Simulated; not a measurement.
# V_Cd in CdS (F-43m), charge 0

Aim: the structure, spin and electronic states of V_Cd in CdS (F-43m) with charge 0. The model is a cell of 24 host atoms with 1 Cd taken out.

Main program and level: unnamed code; plane-wave PAW DFT, r2SCAN; relaxation and single points of a defect supercell.

## (1) The starting structure

The cell holds 23 atoms: 11 Cd and 12 S. Cell: a = 8.314 Å, b = 8.314 Å, c = 12.471 Å, α = 60.0°, β = 60.0°, γ = 60.0°. It derives from CdS (space group F-43m). Nearest the centre at fractional (0.500, 0.500, 0.667): S6 at 2.55 Å, S10 at 2.55 Å, S16 at 2.55 Å, S4 at 2.55 Å, Cd5 at 4.16 Å, Cd13 at 4.16 Å, Cd7 at 4.16 Å, Cd17 at 4.16 Å.

Coordinates:

```xyz
23
Lattice="0.0000 5.8787 5.8787 5.8787 0.0000 5.8787 8.8180 8.8180 0.0000" Properties=species:S:1:pos:R:3 pbc="T T T"
Cd    0.0000    0.0000    0.0000
S     4.4090    4.4090    4.4090
Cd    2.9393    2.9393    0.0000
S     7.3484    7.3484    4.4090
Cd    5.8787    5.8787    0.0000
S    10.2877   10.2877    4.4090
Cd    2.9393    0.0000    2.9393
S     7.3484    4.4090    7.3484
Cd    5.8787    2.9393    2.9393
S    10.2877    7.3484    7.3484
Cd    8.8180    5.8787    2.9393
S    13.2270   10.2877    7.3484
Cd    0.0000    2.9393    2.9393
S     4.4090    7.3484    7.3484
Cd    2.9393    5.8787    2.9393
S     7.3484   10.2877    7.3484
Cd    5.8787    8.8180    2.9393
S    10.2877   13.2270    7.3484
Cd    2.9393    2.9393    5.8787
S     7.3484    7.3484   10.2877
Cd    5.8787    5.8787    5.8787
S    10.2877   10.2877   10.2877
S    13.2270   13.2270   10.2877
```

Known beforehand: the electronic dielectric constant, 6.49, and the static one, 10.34, computed on the host (DFPT, PBEsol, on the r2SCAN cell), and a cell off the functional's own equilibrium shifts the ionic part.

The cell's shortest repeat is 8.3 Å.

Spin is on, and the cell's moment is fixed at 2 μB.

## (2) Relaxation, r2SCAN

Each atom starts 0.05 Å or so off its site in a random direction: a symmetric start keeps its symmetry, and would miss off-centre moves and Jahn–Teller distortions. Forces are taken on a 2×2×2 shifted mesh. The moment is locked at 2 μB to get this spin state; other moments, where tried, are runs of their own.

The input, q0_M2.relax/input.yaml:

```yaml
crystal:
  lattice:
    - [0.0, 2.93934313, 2.93934313]
    - [2.93934313, 0.0, 2.93934313]
    - [2.93934313, 2.93934313, 0.0]
  atoms:
    - { symbol: Cd, position: [0.0, 0.0, 0.0] }
    - { symbol: S, position: [0.75, 0.75, 0.75] }
  supercell: [2, 2, 3]
  defects: [{ vacancy: 22 }]
basis:
  ecutwfc: 500
  xc_grid: 2
hamiltonian:
  xc: r2scan
  pseudopotentials: { kind: paw, paw: { folder: soft_1 } }
kpoints:
  mp_grid: { grid: [2, 2, 2], shift: [0.5, 0.5, 0.5] }
magnetization:
  spin_polarized: true
  initial_magnetization: 2
  spin_locking: { lock_magnetization: hard }
scf:
  occupations: { method: fixed }
  max_iter: 100
output:
  forces: true
  charged_corrections: { epsilon: 6.49, static_epsilon: 10.34 }
relax:
  f_tol: 0.02
  max_steps: 80
  random_displacement: { amplitude: 0.05, seed: 6615 }
checkpoint:
  write: "../q0_M2.relax.run"
  compress: false
  write_wavefunctions: true
  write_every: 100000
```

Launch:

```sh
$ dft run input.yaml --threads 4 --pin off --max-ram 7536MiB --backend cpu --events-out ev --progress --plain --runs-dir out
```

Numbers of over 12 decimals in the logs are rounded to 6 here.

Log:

```text
[... repeated set-up lines and file paths are left out, and long positions are rounded to six places ...]
Warning: This run holds its total moment fixed (magnetization.spin_locking.lock_magnetization: hard) and mixes its density by anderson or broyden (scf.mixing.algorithm, typed or taken by auto). [...]
Engine: dft, x86_64-unknown-linux-gnu
Pseudopotentials: kind: paw
Pseudopotential: Cd, paw, valence charge 20, recommended cutoff 500 eV (meta_gga), soft_1/Cd.paw
Pseudopotential: S, paw, valence charge 6, recommended cutoff 500 eV (meta_gga), soft_1/S.paw
Functional definition: r2SCAN
  parameter k0 = 0.174
  parameter k1 = 0.065
  parameter a1 = 4.9479
  exchange = r2scan_x(k0 = k0, k1 = k1, a1 = a1)
  correlation = r2scan_c
Crystal: 23 atoms, lattice volume = 609.484 Å³
Basis set: ecut = 500 eV, 15465 PW (Γ), exchange–correlation on 128×128×192 points (8 copies of the dense FFT grid, shifted against one another)
Bands: 177, of which v1, the nominal top of the filled ones, is band 146 counted from 1 (145 counted from 0)
Symmetry: 1 space group operations
k-points: 4 of 8 (time reversal used)
Non-local potential: Cd, projectors of the file, l = 0: 3, l = 1: 2, l = 2: 2, l = 3: 1
Non-local potential: S, projectors of the file, l = 0: 2, l = 1: 2, l = 2: 1
PAW form: soft (Blöchl's): semilocal exchange-correlation on the pseudo side does not see the compensation charge
PAW frozen core: Cd, regenerated for the run's functional (the file was generated under x = pbe(κ = 0.804, μ = 0.219515), c = pbe(β = 0.066725))
PAW frozen core: S, regenerated for the run's functional (the file was generated under x = pbe(κ = 0.804, μ = 0.219515), c = pbe(β = 0.066725))
PAW one-centre angular grid: Cd, 590 points (default); XC on 160 Gauss nodes
PAW one-centre angular grid: S, 302 points (default); XC on 160 Gauss nodes
Initial density: superposition of atomic densities (chi_scale 0.1, normalization cell, long waves kept (reshape's long-wave potential 0.20 eV rms))
Starting moments: Σ|m| = 2 μB on 23 of 23 sites
Initial wavefunctions: pseudopotential atomic-orbital guess
Functional: x = r2scan, c = r2scan; τ floored in thin density (d = 2e-4 eV/Å³)
iter 1 solved again at ethr=1.60e-3 eV; its pass at ethr=3.10e-3 eV (dr2=4.69e0 eV) is discarded
SCF iter   1: F=—  HF=-101834.719837 eV  |F-HF|=—  |Δ(HF+E_count)|=         —  Δρ=1.84e-2 (↑1.42e-2 ↓1.84e-2)  dr2=4.70e0  dr2_τ=4.88e-2  dr2_m=1.99e-1  M=2.000 μB ∫|m|=2.082 μB  β_m=1.20  ethr=1.60e-3  ⟨swp⟩=1.0  Hψ=5670  notcnv=0  defer=206
preconditioner: auto → Resta (q_TF=auto, 2.413 Å⁻¹)  ε∞=4.2  [insulator: Δε(μ)=0.029 eV  Ē_g=12.036 eV  n_scr=148 (ndim 8)  ℏωp=21.5 eV  f_vac=0.096  ε∞_Penn≈4.2]
spin=Collinear: Resta preconditioning applied to the charge; magnetization (m = ρ↑ − ρ↓) channel mixes plain (no charge-response kernel on spin).
SCF iter   2: F=—  HF=-101834.845855 eV  |F-HF|=—  |Δ(HF+E_count)|=   1.26e-1  Δρ=1.06e-2 (↑1.06e-2 ↓1.06e-2)  dr2=2.27e0  dr2_τ=3.60e-2  dr2_m=7.52e-3  M=2.000 μB ∫|m|=2.255 μB  β_m=1.20  ethr=1.60e-3  ⟨swp⟩=2.0  Hψ=1977  notcnv=0  defer=230  κ⁻¹=1.0e0(r=1)
SCF iter   3: F=—  HF=-101834.940099 eV  |F-HF|=—  |Δ(HF+E_count)|=   9.42e-2  Δρ=5.27e-3 (↑5.11e-3 ↓5.27e-3)  dr2=5.14e-1  dr2_τ=5.82e-3  dr2_m=1.50e-2  M=2.000 μB ∫|m|=2.302 μB  β_m=1.20  ethr=7.79e-4  ⟨swp⟩=3.2  Hψ=2392  notcnv=0  defer=229  κ⁻¹=1.8e-1(r=2)
SCF iter   4: F=—  HF=-101835.020762 eV  |F-HF|=—  |Δ(HF+E_count)|=   8.07e-2  Δρ=3.80e-3 (↑3.15e-3 ↓3.80e-3)  dr2=3.69e-1  dr2_τ=1.67e-3  dr2_m=4.57e-3  M=2.000 μB ∫|m|=2.260 μB  β_m=1.20  ethr=1.76e-4  ⟨swp⟩=2.2  Hψ=1967  notcnv=0  defer=232  κ⁻¹=2.4e-2(r=3)
SCF iter   5: F=—  HF=-101835.015555 eV  |F-HF|=—  |Δ(HF+E_count)|=   5.21e-3  Δρ=2.31e-3 (↑2.31e-3 ↓2.17e-3)  dr2=1.05e-1  dr2_τ=1.06e-3  dr2_m=2.71e-3  M=2.000 μB ∫|m|=2.256 μB  β_m=1.20  ethr=1.26e-4  ⟨swp⟩=2.2  Hψ=2075  notcnv=0  defer=232  κ⁻¹=2.1e-2(r=4)
SCF iter   6: F=—  HF=-101835.051012 eV  |F-HF|=—  |Δ(HF+E_count)|=   3.55e-2  Δρ=2.45e-3 (↑9.31e-4 ↓2.45e-3)  dr2=1.36e-1  dr2_τ=8.76e-4  dr2_m=7.15e-3  M=2.000 μB ∫|m|=2.255 μB  β_m=1.20  ethr=3.59e-5  ⟨swp⟩=2.8  Hψ=1983  notcnv=0  defer=232  κ⁻¹=3.7e-3(r=5)
SCF iter   7: F=—  HF=-101835.046526 eV  |F-HF|=—  |Δ(HF+E_count)|=   4.49e-3  Δρ=1.35e-3 (↑8.40e-4 ↓1.35e-3)  dr2=4.94e-2  dr2_τ=2.31e-4  dr2_m=1.51e-3  M=2.000 μB ∫|m|=2.242 μB  β_m=1.20  ethr=3.59e-5  ⟨swp⟩=2.0  Hψ=2070  notcnv=0  defer=232  κ⁻¹=1.5e-3(r=6)
SCF iter   8: F=—  HF=-101835.047136 eV  |F-HF|=—  |Δ(HF+E_count)|=   6.11e-4  Δρ=8.59e-4 (↑3.82e-4 ↓8.59e-4)  dr2=1.55e-2  dr2_τ=1.29e-4  dr2_m=1.03e-3  M=2.000 μB ∫|m|=2.243 μB  β_m=1.20  ethr=1.69e-5  ⟨swp⟩=2.9  Hψ=2071  notcnv=0  defer=232  κ⁻¹=3.8e-4(r=7)
SCF iter   9: F=—  HF=-101835.047205 eV  |F-HF|=—  |Δ(HF+E_count)|=   6.88e-5  Δρ=3.18e-4 (↑2.59e-4 ↓3.18e-4)  dr2=2.06e-3  dr2_τ=2.47e-5  dr2_m=6.76e-5  M=2.000 μB ∫|m|=2.242 μB  β_m=1.20  ethr=5.32e-6  ⟨swp⟩=2.0  Hψ=2049  notcnv=0  defer=232  κ⁻¹=2.0e-4(r=8)
SCF iter  10: F=—  HF=-101835.047433 eV  |F-HF|=—  |Δ(HF+E_count)|=   2.28e-4  Δρ=2.19e-4 (↑1.98e-4 ↓2.19e-4)  dr2=1.02e-3  dr2_τ=9.94e-6  dr2_m=1.26e-5  M=2.000 μB ∫|m|=2.242 μB  β_m=1.20  ethr=7.05e-7  ⟨swp⟩=2.0  Hψ=1974  notcnv=0  defer=218  κ⁻¹=8.8e-5(r=8)
SCF iter  11: F=—  HF=-101835.047784 eV  |F-HF|=—  |Δ(HF+E_count)|=   3.50e-4  Δρ=1.33e-4 (↑9.81e-5 ↓1.33e-4)  dr2=3.25e-4  dr2_τ=4.31e-6  dr2_m=1.96e-5  M=2.000 μB ∫|m|=2.241 μB  β_m=1.20  ethr=3.50e-7  ⟨swp⟩=2.0  Hψ=1989  notcnv=0  defer=232  κ⁻¹=1.3e-4(r=8)
SCF iter  12: F=—  HF=-101835.047875 eV  |F-HF|=—  |Δ(HF+E_count)|=   9.10e-5  Δρ=8.81e-5 (↑5.98e-5 ↓8.81e-5)  dr2=1.53e-4  dr2_τ=1.72e-6  dr2_m=8.59e-6  M=2.000 μB ∫|m|=2.241 μB  β_m=1.20  ethr=1.11e-7  ⟨swp⟩=2.1  Hψ=1979  notcnv=0  defer=232  κ⁻¹=8.5e-5(r=8)
SCF iter  13: F=—  HF=-101835.047907 eV  |F-HF|=—  |Δ(HF+E_count)|=   3.25e-5  Δρ=5.08e-5 (↑3.75e-5 ↓5.08e-5)  dr2=5.54e-5  dr2_τ=4.25e-7  dr2_m=2.17e-6  M=2.000 μB ∫|m|=2.241 μB  β_m=1.20  ethr=5.26e-8  ⟨swp⟩=2.0  Hψ=1983  notcnv=0  defer=232  κ⁻¹=2.5e-5(r=8)
SCF iter  14: F=—  HF=-101835.047920 eV  |F-HF|=—  |Δ(HF+E_count)|=   1.28e-5  Δρ=2.66e-5 (↑2.13e-5 ↓2.66e-5)  dr2=1.44e-5  dr2_τ=1.66e-7  dr2_m=7.21e-7  M=2.000 μB ∫|m|=2.241 μB  β_m=1.20  ethr=1.90e-8  ⟨swp⟩=2.0  Hψ=1978  notcnv=0  defer=232  κ⁻¹=3.5e-5(r=8)
SCF iter  15: F=—  HF=-101835.047924 eV  |F-HF|=—  |Δ(HF+E_count)|=   4.36e-6  Δρ=2.45e-5 (↑1.20e-5 ↓2.45e-5)  dr2=1.09e-5  dr2_τ=1.03e-7  dr2_m=6.94e-7  M=2.000 μB ∫|m|=2.241 μB  β_m=1.20  ethr=3.42e-9  ⟨swp⟩=4.0  Hψ=4206  notcnv=0  κ⁻¹=1.4e-5(r=8)
[...]
SCF iter   3: F=—  HF=-101835.287255 eV  |F-HF|=—  |Δ(HF+E_count)|=   2.41e-7  Δρ=2.36e-6 (↑1.18e-6 ↓2.36e-6)  dr2=1.29e-7  dr2_τ=9.91e-10  dr2_m=6.51e-9  M=2.000 μB ∫|m|=2.239 μB  β_m=1.20  ethr=1.09e-10  ⟨swp⟩=2.0  Hψ=1997  notcnv=0  defer=203  κ⁻¹=1.7e-2(r=2)
SCF iter   4: F=—  HF=-101835.287255 eV  |F-HF|=—  |Δ(HF+E_count)|=   3.76e-8  Δρ=2.03e-6 (↑1.15e-6 ↓2.03e-6)  dr2=1.12e-7  dr2_τ=5.85e-10  dr2_m=3.42e-9  M=2.000 μB ∫|m|=2.239 μB  β_m=1.20  ethr=3.42e-11  ⟨swp⟩=3.0  Hψ=3399  notcnv=0  κ⁻¹=2.2e-3(r=3)
SCF iter   5: F=—  HF=-101835.287256 eV  |F-HF|=—  |Δ(HF+E_count)|=   2.23e-7  Δρ=8.57e-7 (↑8.27e-7 ↓8.57e-7)  dr2=1.60e-8  dr2_τ=2.17e-10  dr2_m=2.04e-9  M=2.000 μB ∫|m|=2.239 μB  β_m=1.20  ethr=3.42e-11  ⟨swp⟩=4.0  Hψ=4110  notcnv=0  κ⁻¹=1.2e-3(r=4)
SCF iter   6: F=—  HF=-101835.287255 eV  |F-HF|=—  |Δ(HF+E_count)|=   2.06e-7  Δρ=8.63e-7 (↑5.30e-7 ↓8.63e-7)  dr2=1.34e-8  dr2_τ=1.21e-10  dr2_m=7.44e-10  M=2.000 μB ∫|m|=2.239 μB  β_m=1.20  ethr=5.48e-12  ⟨swp⟩=3.0  Hψ=3196  notcnv=0  κ⁻¹=4.7e-4(r=5)
SCF iter   7: F=-101835.287255 eV  HF=-101835.287255 eV  |F-HF|=2.37e-9  |Δ(HF+E_count)|=   1.37e-9  Δρ=3.47e-7 (↑3.05e-7 ↓3.47e-7)  dr2=1.81e-9  dr2_τ=5.68e-11  dr2_m=8.26e-11  M=2.000 μB ∫|m|=2.239 μB  ethr=4.60e-12  ⟨swp⟩=3.0  Hψ=3399  notcnv=0
SCF 4 converged in 7 iterations: F = -101835.287255 eV  dr2 = 1.81e-9
relax step   4: F+E_penalty+E_count = -101835.28725542 eV  Δ(F+E_penalty+E_count) = -1.442e-7 eV  max|allowed force component| = 1.468e-2 eV/Å  Δτ_max = 0.0000 Å  (7 SCF iters, accepted)
NSCF: frozen V_eff on 4 k-points
the band table was solved once a step of the walk had ended and its energy, with any forces and stress, was formed, with the checks that follow a solve (6757 applications of the Hamiltonian). They found nothing against the state; [...]
iter 1 solved again at ethr=1.00e-12 eV; its pass at ethr=3.10e-3 eV (dr2=1.81e-9 eV) is discarded
SCF iter   1: F=—  HF=-101835.287255 eV  |F-HF|=—  |Δ(HF+E_count)|=         —  Δρ=3.47e-7 (↑3.04e-7 ↓3.47e-7)  dr2=1.80e-9  dr2_τ=5.68e-11  dr2_m=8.31e-11  M=2.000 μB ∫|m|=2.239 μB  β_m=1.20  ethr=1.00e-12  ⟨swp⟩=2.0  Hψ=4829  notcnv=0
SCF iter   2: F=-101835.287255 eV  HF=-101835.287255 eV  |F-HF|=6.11e-10  |Δ(HF+E_count)|=   1.35e-9  Δρ=2.48e-7 (↑2.16e-7 ↓2.48e-7)  dr2=1.30e-9  dr2_τ=8.69e-12  dr2_m=1.25e-11  M=2.000 μB ∫|m|=2.239 μB  ethr=1.00e-12  ⟨swp⟩=2.0  Hψ=2264  notcnv=0
SCF 5 converged in 2 iterations: F = -101835.287255 eV  dr2 = 1.30e-9
NSCF: frozen V_eff on 4 k-points
the band table was solved once a step of the walk had ended and its energy, with any forces and stress, was formed, with the checks that follow a solve (4851 applications of the Hamiltonian). They found nothing against the state; [...]
SCF converged after 2 iterations
Stability not checked: this state was not tested for a lower state beside it, because the mixer in use, unlike msr1, does not test its closes by its own steps (another_mixer; see scf.mixing.algorithm and scf.lower_state_search)
Magnetization: 2.0000 μB (147.0000 up, 145.0000 down)
Absolute magnetization: 2.2413 μB (∫|ρ↑−ρ↓|, with the PAW one-centre terms)
Spin contamination: 0.0123 ħ² per cell (⟨S²⟩ above its minimum at these occupations)
Per-site moments (μB) at R_I (Å): [(0.00130228, 1.048732), (0.094515, 1.056555), (0.00194031, 1.051262), [... 20 left out ...]
Free energy (F): -101835.287255 eV
Harris-Foulkes:  -101835.287255 eV  (|F-HF|=6.11e-10)
Internal energy: -101835.287255 eV  (E = F + TS)
E sigma→0 (E₀):  -101835.287255 eV
Fermi energy:    5.519777 (↑ 5.417248, ↓ 5.519777) eV
--- Per-component energies (eV) ---
  E_band       = -6152.141446
  E_kinetic    = 6098.411514
  E_local      = -47345.979034  (includes V_loc(G=0)·N_el)
  E_nonlocal   = 1747.503254
  E_hartree    = 21534.120813
  E_xc         = -2634.769121
  E_vxc        = -3442.199486  (∫ρ·V_xc dr)
  E_paw        = -52743.608764  (= ΣΔE_a)
  E_vpaw       = -6492.785350  (= ΣTr[D̂ρ^β])
  E_aug_tail   = 0.000157  (compensation charges beyond the density's cutoff)
  E_vtau       = 214.665509  (kinetic-family band-sum trace: ∫τ·v_τ [+ j·A + Jᵃ·Aᵃ] dr)
  E_ewald      = -28483.436463
  E_core_change = -7.529613  (= ΣΔE_core)
  E_smearing   = -0.000000  (= −TS)
  E_closure    = 0.000000  (closes the sum)
  Σ components = -101835.287255   (vs F -101835.287255, Δ=0.00e0)
--- Forces (eV/Å), atoms counted from 1 ---
  atom   1  Cd    -0.00749261     0.00089873     0.00980744
  atom   2  S      0.00295163    -0.00221499    -0.00520868
  atom   3  Cd    -0.00798322     0.00118460    -0.00713391
  atom   4  S      0.00017664    -0.00531477    -0.00572009
  atom   5  Cd    -0.00794499     0.00303827    -0.00188814
  atom   6  S      0.00376652    -0.00578868     0.00165488
  atom   7  Cd    -0.01188767     0.00375006     0.00369453
  atom   8  S     -0.00262555     0.00954468    -0.00759680
  atom   9  Cd    -0.00858967    -0.00368897     0.01342888
  atom  10  S      0.00881128    -0.00632924    -0.00757791
  atom  11  Cd     0.01304001     0.00415149     0.00003840
  atom  12  S      0.00538828     0.01277088    -0.00054614
  atom  13  Cd    -0.00413698    -0.01302281    -0.01381889
  atom  14  S      0.01461722    -0.00361230    -0.00693779
  atom  15  Cd    -0.00701905    -0.00390347     0.01339753
  atom  16  S     -0.00441914     0.00248619     0.00676291
  atom  17  Cd     0.00374677     0.01411384    -0.00416531
  atom  18  S     -0.00014011     0.00163921     0.00460095
  atom  19  Cd     0.01203745    -0.00855040     0.00137170
  atom  20  S      0.00212904    -0.00024778    -0.00264785
  atom  21  Cd    -0.00779132    -0.01100352     0.00724325
  atom  22  S      0.00937749     0.00983964    -0.00219988
  atom  23  S     -0.00741338    -0.00054346     0.00518975
  max |Σ_I F_I| component: 1.75e-3 eV/Å
--- Band table (eV; the first three rows and the last of 8) ---
  k-point 0 ↑: bands = ["-98.5278", "-98.5001", "-98.4992", "-98.4760", [... 169 left out ...] "13.1644", "13.2748", "13.3220", "13.3803"]
  k-point 1 ↑: bands = ["-98.5278", "-98.5001", "-98.4992", "-98.4760", [... 169 left out ...] "13.1642", "13.2172", "13.2406", "13.3612"]
  [... further k-points left out ...]
--- Relaxed structure (4 steps of the walk, 4 accepted, 0 SCFs on fresh bases) ---
  F+E_penalty+E_count = -101835.28725542 eV   max|allowed force component| = 1.468e-2 eV/Å
  atoms:
    - { symbol: Cd, position: [-4.8650582548031966e-5, -0.001176, 0.002055] }
    - { symbol: S, position: [0.373744, 0.373141, 0.250411] }
    - { symbol: Cd, position: [-0.000334, -0.000813, 0.335168] }
    - { symbol: S, position: [0.371303, 0.370122, 0.582546] }
    - { symbol: Cd, position: [-0.001200, -0.001248, 0.669883] }
    - { symbol: S, position: [0.379584, 0.378700, 0.910910] }
    - { symbol: Cd, position: [0.008581, 0.498268, -0.002359] }
    - { symbol: S, position: [0.375791, 0.875601, 0.249681] }
    - { symbol: Cd, position: [-0.004688, 0.496457, 0.340329] }
    - { symbol: S, position: [0.371527, 0.875660, 0.587364] }
    - { symbol: Cd, position: [-0.001349, 0.497485, 0.668679] }
    - { symbol: S, position: [0.375568, 0.873636, 0.919316] }
    - { symbol: Cd, position: [0.499158, 0.008063, -0.002443] }
    - { symbol: S, position: [0.876657, 0.374998, 0.249690] }
    - { symbol: Cd, position: [0.497284, -0.004982, 0.339664] }
    - { symbol: S, position: [0.874118, 0.371053, 0.588057] }
    - { symbol: Cd, position: [0.499363, -0.002322, 0.668773] }
    - { symbol: S, position: [0.874875, 0.374336, 0.919394] }
    - { symbol: Cd, position: [0.499589, 0.497763, -0.002109] }
    - { symbol: S, position: [0.873794, 0.872914, 0.252973] }
    - { symbol: Cd, position: [0.499727, 0.498622, 0.334319] }
    - { symbol: S, position: [0.875101, 0.873481, 0.585459] }
    - { symbol: S, position: [0.874144, 0.873364, 0.919880] }
```

The job ended after 3 min (4 threads of AMD EPYC 9B14 (Zen 4), shared host; peak memory 3.8 GiB).

Relaxation path:

```
step  energy less that of the first step (eV)  largest force component (eV/Å)
   1                                   0.0000                          0.6122
   2                                  -0.2219                          0.1387
   3                                  -0.2393                          0.0147
   4                                  -0.2393                          0.0147
```

The atoms that moved most (Å, from the sites as typed, ahead of the random displacement, the mean shift of all atoms taken out):

```
atom      dx      dy      dz  length
  S6  -0.035  -0.035   0.058   0.076
  S4  -0.042  -0.040  -0.042   0.071
Cd13   0.020  -0.038   0.051   0.067
 Cd7  -0.037   0.018   0.049   0.064
 Cd9   0.035   0.023  -0.040   0.057
Cd15   0.020   0.029  -0.036   0.051
Cd19  -0.038  -0.032  -0.007   0.050
 S10   0.033   0.004  -0.008   0.034
```

Final coordinates:

```xyz
23
Lattice="0.0000 5.8787 5.8787 5.8787 0.0000 5.8787 8.8180 8.8180 0.0000" Properties=species:S:1:pos:R:3 pbc="T T T"
Cd    0.0112    0.0178   -0.0072
S     4.4017    4.4053    4.3907
Cd    2.9507    2.9536   -0.0067
S     7.3127    7.3197    4.3586
Cd    5.8997    5.9000   -0.0144
S    10.2587   10.2639    4.4577
Cd    2.9084    0.0296    2.9796
S     7.3491    4.4109    7.3565
Cd    5.9195    2.9735    2.8910
S    10.3271    7.3635    7.3318
Cd    8.8210    5.8885    2.9166
S    13.2424   10.3144    7.3437
Cd    0.0259    2.9129    2.9818
S     4.4063    7.3554    7.3581
Cd    2.9659    5.9185    2.8941
S     7.3668   10.3242    7.3200
Cd    5.8836    8.8329    2.9219
S    10.3078   13.2504    7.3437
Cd    2.9076    2.9183    5.8631
S     7.3623    7.3675   10.2683
Cd    5.8793    5.8858    5.8690
S    10.2975   10.3070   10.2794
S    13.2458   13.2503   10.2730
```

The largest force component ends at 0.0147 eV/Å, within the tolerance of 0.02 eV/Å. The energy fell by 0.24 eV, counted from the randomly displaced start.

The atoms nearest to the centre after the run:

| atom | distance (Å) |
| --- | --- |
| S6 | 2.487 |
| S16 | 2.540 |
| S10 | 2.550 |
| S4 | 2.612 |
| Cd9 | 4.094 |
| Cd15 | 4.097 |
| Cd7 | 4.107 |
| Cd13 | 4.108 |
| Cd19 | 4.120 |
| Cd11 | 4.148 |
| Cd17 | 4.148 |
| Cd21 | 4.151 |
| Cd5 | 4.157 |

[end of part 1 of 2]

[Logs are printed without paths, hosts, clocks, repeated set-up lines and the standing remarks that a program may print on its own settings, such as how far it seeks lower states.]

[Hosts, paths, dates, database ids (printed as entryN), source tags and the programs' standing remarks are cut or masked in the printed files.]

[A defect's name tells the site on which it was built; relaxed atoms can leave that site.]

[For some hosts the program warned that the k-mesh of the response run may be too coarse for force constants and the static dielectric constant; such warnings are not shown here.]
